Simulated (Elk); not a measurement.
# Sn: what the settings do to the optical spectrum

Settings are changed, step by step, from a base run on Sn. The cell comes from an older database entry, whose edges can differ from later determinations, mostly by under a per cent.

Program: Elk 11.2.3 (patched build). Level of theory: DFT, LDA, all-electron APW+lo, Dirac cores, scalar-relativistic bands, independent-particle optical response without local fields. Results are calculated unless marked as measured.

Most raw output is cut from this account.

The database entry behind the starting cell differs from later determinations by our own check (about 0.15 % long, nanocrystals), so it need not match the best structure at ambient conditions.

## 1. Set-up

Symmetry: I4_1/amd, No. 141, tetragonal system. Conventional cell: a = 5.839 Å, b = 5.839 Å, c = 3.188 Å, α = 90.00°, β = 90.00°, γ = 90.00°. Nearest to Sn lie 6 Sn at 3.03 to 3.19 Å.

## 2. Ground state

First the ground state: is it a metal or has it a gap?

This step: DFT, LDA, all-electron APW+lo, Dirac cores, scalar-relativistic bands, ground state (Elk 11.2.3 (patched build)).

Input file elk.in:

```
tasks
  0
  120

xctype
  3

nempty
  14

lorbcnd
  .true.

rgkmax
  7.0

swidth
  0.0018375

maxscl
  100

epsengy
  1e-05

sppath
  './'

avec
  -5.5173276831 5.5173276831 3.0118454974
  5.5173276831 -5.5173276831 3.0118454974
  5.5173276831 5.5173276831 -3.0118454974

atoms
  1
  'Sn.in'
  2
  0.7500000000 0.2500000000 0.5000000000   0.000 0.000 0.000
  0.0000000000 0.0000000000 0.0000000000   0.000 0.000 0.000

ngridk
  11 11 11
```

On the command line:

```bash
$ OMP_NUM_THREADS=2 elk
```

Wall time 32 s (2 threads of Arm Neoverse V2, shared host); peak memory 0.1 GiB; 62 s of CPU time.

This step gave:

| Quantity | Value |
| --- | --- |
| total energy | -12348 Ha |
| Fermi energy | 6.140 eV |
| DOS at the Fermi level | 1.071 states/eV/cell |

There are states at the Fermi level within the smearing, so the occupations stay smeared and the carriers get a Drude term.

## 3. Independent particles

The spectrum is a sum over vertical transitions between filled and empty bands at the fixed density, so many empty bands are needed.

This step: DFT, LDA, all-electron APW+lo, Dirac cores, scalar-relativistic bands, independent-particle optical response without local fields (Elk 11.2.3 (patched build)).

Edit elk.in of step 2 so:

```diff
@@ -1,4 +1,10 @@
 tasks
-  0
-  120
+  121
+
+optcomp
+  1 1
+  3 3
+
+intraband
+  .true.
 
@@ -17,9 +23,7 @@
 swidth
-  0.0018375
+  0.0055124
 
-maxscl
-  100
-
-epsengy
-  1e-05
+wplot
+  400 100 0
+  0.0 1.10248
```

On the command line:

```bash
$ OMP_NUM_THREADS=2 elk
```

The job ended after 9.1 s (2 threads; peak memory 0.04 GiB).

Read-outs, printed or worked out from the files:

| Item | Value |
| --- | --- |
| centre of weight of the strongest loss peak in the window | 13.92 eV |
| Drude plasma energy, first axis | 9.123 eV |

The Im ε has structure finer than the step of the table below, so its rows give means over 1 eV, whole bins alone (the curve runs from 0.3 to 28.9 eV). Peaks (eV: height): E ∥ x 1.1: 78.3; E ∥ z 1.0: 61.8.

Sum at mesh points, not converged in k. Table of Im ε by photon energy; means over each step:

| photon energy (eV) | E ∥ x | E ∥ z |
| --- | --- | --- |
| 1 | 62.9 | 50.0 |
| 2 | 18.7 | 26.6 |
| 3 | 6.27 | 11.4 |
| 4 | 6.12 | 7.32 |
| 5 | 4.39 | 3.26 |
| 6 | 2.35 | 1.66 |
| 7 | 1.28 | 1.00 |
| 8 | 0.845 | 0.780 |
| 9 | 0.674 | 0.553 |
| 10 | 0.506 | 0.499 |
| 11 | 0.405 | 0.413 |
| 12 | 0.258 | 0.320 |
| 13 | 0.203 | 0.242 |
| 14 | 0.186 | 0.180 |
| 15 | 0.119 | 0.116 |
| 16 | 0.101 | 0.0968 |
| 17 | 0.0877 | 0.0766 |
| 18 | 0.0703 | 0.0596 |
| 19 | 0.0635 | 0.0643 |
| 20 | 0.0582 | 0.0641 |
| 21 | 0.140 | 0.145 |
| 22 | 0.262 | 0.285 |
| 23 | 0.248 | 0.273 |
| 24 | 0.287 | 0.283 |
| 25 | 0.302 | 0.323 |
| 26 | 0.313 | 0.293 |
| 27 | 0.309 | 0.262 |
| 28 | 0.208 | 0.209 |

## 4. RPA with local fields

The induced potential is part of this response.

This step: DFT, LDA, all-electron APW+lo, Dirac cores, scalar-relativistic bands, RPA, optical limit (Elk 11.2.3 (patched build)).

Edit elk.in of step 3 so:

```diff
@@ -1,3 +1,9 @@
 tasks
-  121
+  320
+
+fxctype
+  1
+
+gmaxrf
+  3
```

On the command line:

```bash
$ OMP_NUM_THREADS=2 elk
```

Run time: 11 min. Hardware: 2 threads; peak memory 0.12 GiB.

The run was cut off at its time limit.

## 5. Loss at larger momentum

At finite momentum transfer the loss function −Im 1/ε shows plasmons and single-particle transitions.

This step: DFT, LDA, all-electron APW+lo, Dirac cores, scalar-relativistic bands, RPA, finite momentum transfer (Elk 11.2.3 (patched build)).

Edit elk.in of step 4 so:

```diff
@@ -9,8 +9,4 @@
 
-optcomp
-  1 1
-  3 3
-
-intraband
-  .true.
+vecql
+  0.7272727273 0.0000000000 0.0000000000
 
@@ -33,3 +29,3 @@
   400 100 0
-  0.0 1.10248
+  0.0 1.46997
```

On the command line:

```bash
$ OMP_NUM_THREADS=2 elk
```

The job ended after 11 min (2 threads; peak memory 0.12 GiB).

The run was cut off at its time limit.

## 6. Broadening, 0.5 eV

In Elk the same width broadens the lines, damps the carriers and smears the Fermi surface, so the Drude weight can move with it.

This step: DFT, LDA, all-electron APW+lo, Dirac cores, scalar-relativistic bands, independent-particle optical response without local fields (Elk 11.2.3 (patched build)).

Edit elk.in of step 5 so:

```diff
@@ -1,12 +1,10 @@
 tasks
-  320
+  121
 
-fxctype
-  1
+optcomp
+  1 1
+  3 3
 
-gmaxrf
-  3
-
-vecql
-  0.7272727273 0.0000000000 0.0000000000
+intraband
+  .true.
 
@@ -25,3 +23,3 @@
 swidth
-  0.0055124
+  0.0183747
 
@@ -29,3 +27,3 @@
   400 100 0
-  0.0 1.46997
+  0.0 1.10248
```

On the command line:

```bash
$ OMP_NUM_THREADS=2 elk
```

Wall time 9.1 s (2 threads); peak memory 0.04 GiB.

Numbers from this step:

| Item | Value |
| --- | --- |
| centre of weight of the strongest loss peak in the window | 14.01 eV |
| Drude plasma energy, first axis | 9.372 eV |

The Im ε, E ∥ x has structure finer than the step of the table below, so its rows give means over 1 eV, whole bins alone (the curve runs from 0.3 to 28.9 eV). Peaks (eV: height): base run 1.1: 78.3.

The runs together, line E ∥ x. Table of Im ε, E ∥ x by photon energy; means over each step:

| photon energy (eV) | base run | broadening, 0.5 eV |
| --- | --- | --- |
| 1 | 62.9 | 79.9 |
| 2 | 18.7 | 22.0 |
| 3 | 6.27 | 8.83 |
| 4 | 6.12 | 6.36 |
| 5 | 4.39 | 4.46 |
| 6 | 2.35 | 2.72 |
| 7 | 1.28 | 1.61 |
| 8 | 0.845 | 1.08 |
| 9 | 0.674 | 0.822 |
| 10 | 0.506 | 0.623 |
| 11 | 0.405 | 0.473 |
| 12 | 0.258 | 0.342 |
| 13 | 0.203 | 0.269 |
| 14 | 0.186 | 0.222 |
| 15 | 0.119 | 0.167 |
| 16 | 0.101 | 0.139 |
| 17 | 0.0877 | 0.118 |
| 18 | 0.0703 | 0.101 |
| 19 | 0.0635 | 0.0932 |
| 20 | 0.0582 | 0.0973 |
| 21 | 0.140 | 0.161 |
| 22 | 0.262 | 0.243 |
| 23 | 0.248 | 0.254 |
| 24 | 0.287 | 0.279 |
| 25 | 0.302 | 0.295 |
| 26 | 0.313 | 0.301 |
| 27 | 0.309 | 0.287 |
| 28 | 0.208 | 0.220 |

The Drude plasma energy along the first axis goes from 9.12 to 9.37 eV and the centre of weight of the strongest loss peak goes from 13.9 to 14.0 eV, at about the same cost with the bands' step included (this step alone took 9.1 s, against 9.1 s).

## 7. Another setting tried

In this try the input is made faulty on purpose, to show what that does.

Edit elk.in of step 6 so:

```diff
@@ -23,3 +23,3 @@
 swidth
-  0.0183747
+  0.0003675
```

On the command line:

```bash
$ OMP_NUM_THREADS=2 elk
```

The job ended after 9.1 s (2 threads; peak memory 0.04 GiB).

The run finished. A setting was moved off its sound value on purpose, so it serves as a test and not as the result.

The fault put into the input: a broadening far under the mesh's level spacing.

The base run's input doesn't have this fault.

The Drude plasma energy along the first axis goes from 9.12 to 6.50 eV and the centre of weight of the strongest loss peak goes from 13.9 to 12.6 eV, at about the same cost with the bands' step included (this step alone took 9.1 s, against 9.1 s). The lines are 0.01 eV wide here and 0.15 eV there, which moves peaks by itself.

The Im ε, E ∥ x has structure finer than the step of the table below, so its rows give means over 1 eV, whole bins alone (the curve runs from 0.3 to 28.9 eV). Peaks (eV: height): sound run 1.1: 78.3; this run 0.8: 90.6, 1.1: 114, 1.2: 99.9, 1.4: 34.5, 1.6: 55.3.

The runs together, line E ∥ x. Im ε, E ∥ x against photon energy; means over each step:

| photon energy (eV) | sound run | this run |
| --- | --- | --- |
| 1 | 62.9 | 40.8 |
| 2 | 18.7 | 14.1 |
| 3 | 6.27 | 4.58 |
| 4 | 6.12 | 6.50 |
| 5 | 4.39 | 3.91 |
| 6 | 2.35 | 2.38 |
| 7 | 1.28 | 1.54 |
| 8 | 0.845 | 0.858 |
| 9 | 0.674 | 0.544 |
| 10 | 0.506 | 0.491 |
| 11 | 0.405 | 0.339 |
| 12 | 0.258 | 0.231 |
| 13 | 0.203 | 0.188 |
| 14 | 0.186 | 0.163 |
| 15 | 0.119 | 0.101 |
| 16 | 0.101 | 0.0810 |
| 17 | 0.0877 | 0.0764 |
| 18 | 0.0703 | 0.0538 |
| 19 | 0.0635 | 0.0525 |
| 20 | 0.0582 | 0.0404 |
| 21 | 0.140 | 0.124 |
| 22 | 0.262 | 0.265 |
| 23 | 0.248 | 0.236 |
| 24 | 0.287 | 0.281 |
| 25 | 0.302 | 0.332 |
| 26 | 0.313 | 0.305 |
| 27 | 0.309 | 0.323 |
| 28 | 0.208 | 0.201 |

## 8. Ground state for the next step

The same ground state, with the settings of the next step.

This step: DFT, LDA, all-electron APW+lo, Dirac cores, scalar-relativistic bands, ground state (Elk 11.2.3 (patched build)).

Edit elk.in of step 7 so:

```diff
@@ -1,10 +1,4 @@
 tasks
-  121
-
-optcomp
-  1 1
-  3 3
-
-intraband
-  .true.
+  1
+  120
 
@@ -14,3 +8,3 @@
 nempty
-  14
+  24
 
@@ -23,7 +17,9 @@
 swidth
-  0.0003675
+  0.0018375
 
-wplot
-  400 100 0
-  0.0 1.10248
+maxscl
+  100
+
+epsengy
+  1e-05
```

On the command line:

```bash
$ OMP_NUM_THREADS=2 elk
```

Elapsed: 9.6 s, on 2 threads; peak memory 0.12 GiB.

## 9. More empty states

How many empty bands does the window need?

This step: DFT, LDA, all-electron APW+lo, Dirac cores, scalar-relativistic bands, independent-particle optical response without local fields (Elk 11.2.3 (patched build)).

Edit elk.in of step 8 so:

```diff
@@ -1,4 +1,10 @@
 tasks
-  1
-  120
+  121
+
+optcomp
+  1 1
+  3 3
+
+intraband
+  .true.
 
@@ -17,9 +23,7 @@
 swidth
-  0.0018375
+  0.0055124
 
-maxscl
-  100
-
-epsengy
-  1e-05
+wplot
+  400 100 0
+  0.0 1.46997
```

On the command line:

```bash
$ OMP_NUM_THREADS=2 elk
```

It took 18 s on 2 threads; peak memory 0.04 GiB; 35 s of CPU time.

This step gave:

```
centre of weight of the strongest loss peak in the window : 13.54 eV
Drude plasma energy, first axis                           : 9.123 eV
```

The runs together, line E ∥ x. The Im ε, E ∥ x by photon energy; read off at these points:

| photon energy (eV) | base run | more empty states |
| --- | --- | --- |
| 1 | 76.1 | 75.3 |
| 2 | 16.9 | 17.1 |
| 3 | 5.80 | 5.80 |
| 4 | 6.12 | 6.14 |
| 5 | 4.69 | 4.69 |
| 6 | 2.80 | 2.80 |
| 7 | 1.56 | 1.54 |
| 8 | 0.866 | 0.866 |
| 9 | 0.645 | 0.646 |
| 10 | 0.486 | 0.487 |
| 11 | 0.450 | 0.449 |
| 12 | 0.234 | 0.234 |
| 13 | 0.180 | 0.181 |
| 14 | 0.195 | 0.196 |
| 15 | 0.108 | 0.108 |
| 16 | 0.102 | 0.102 |
| 17 | 0.0893 | 0.0894 |
| 18 | 0.0673 | 0.0674 |
| 19 | 0.0636 | 0.0636 |
| 20 | 0.0576 | 0.0578 |
| 21 | 0.132 | 0.132 |
| 22 | 0.273 | 0.272 |
| 23 | 0.232 | 0.233 |
| 24 | 0.288 | 0.288 |
| 25 | 0.273 | 0.275 |
| 26 | 0.298 | 0.300 |
| 27 | 0.326 | 0.326 |
| 28 | 0.213 | 0.213 |

The Drude plasma energy along the first axis stays at 9.12 eV and the centre of weight of the strongest loss peak goes from 13.9 to 13.5 eV, in 66 % of the base run's time with the bands' step included (this step alone took 18 s, against 9.1 s). Some of the saving comes from restarting its ground state from the converged density.

## 10. The ladder

Missteps, static runs and runs along another axis are left out of this table.

Times include the step that made the bands; memory is that of the last step alone.

Times are for 2 threads of Arm Neoverse V2, shared host. Results by setting:

| no. | run | Drude plasma energy, first axis (eV) | centre of weight of the strongest loss peak in the window (eV) | time | memory (GiB) |
| --- | --- | --- | --- | --- | --- |
| 1 | independent particles | 9.123 | 13.92 | 41 s | 0.04 |
| 2 | broadening, 0.5 eV | 9.372 | 14.01 | 41 s | 0.04 |
| 3 | more empty states | 9.123 | 13.54 | 27 s | 0.04 |

## 11. What came out

```yaml
drude_plasma_energy_first_axis: 9.12 eV
centre_of_weight_of_the_strongest_loss_peak_in_the_window_first_axis: 13.9 eV
```

**Reading.** The Drude plasma energy along the first axis, missteps apart, moves most in “broadening, 0.5 eV” (+3 %). It changes by under 1 % in “more empty states”. Along x the bare Drude plasma energy is 9.1 eV; Re ε first rises through zero at 13.62 eV, higher, since interband strength adds to the carriers'. Across the runs of step 10 the Drude plasma energy, first axis runs from 9.12 eV (independent particles) to 9.37 eV (broadening, 0.5 eV), while the wall time spans a factor of 1.5. The carriers' damping of 0.15 eV is typed, not computed; at 0.8 eV the carriers give 37 % of Im ε along the first axis; the rest comes from the sum over bands, which at low energy also holds close bands and the noise of the mesh. Spin-orbit coupling is left out although heavy atoms are present. The curves end at 29 eV, about where the summed bands run out. In the base run the sum runs over mesh points 0.20 Å⁻¹ apart with no interpolation, so peaks are partly noise of the mesh, and the Drude plasma energy, a sum over the Fermi surface, isn't converged. Besides steps told in other documents, this task had 2 steps that ran out of time; those not told in a step above aren't shown.

[Machine, clock and banner lines and Python warnings are left out of the logs.]

[Logs are printed without paths, hosts, clocks, repeated set-up lines and the standing remarks that a program may print on its own settings, such as how far it seeks lower states.]

[Hosts, paths, dates, database ids (printed as entryN), source tags and the programs' standing remarks are cut or masked in the printed files.]
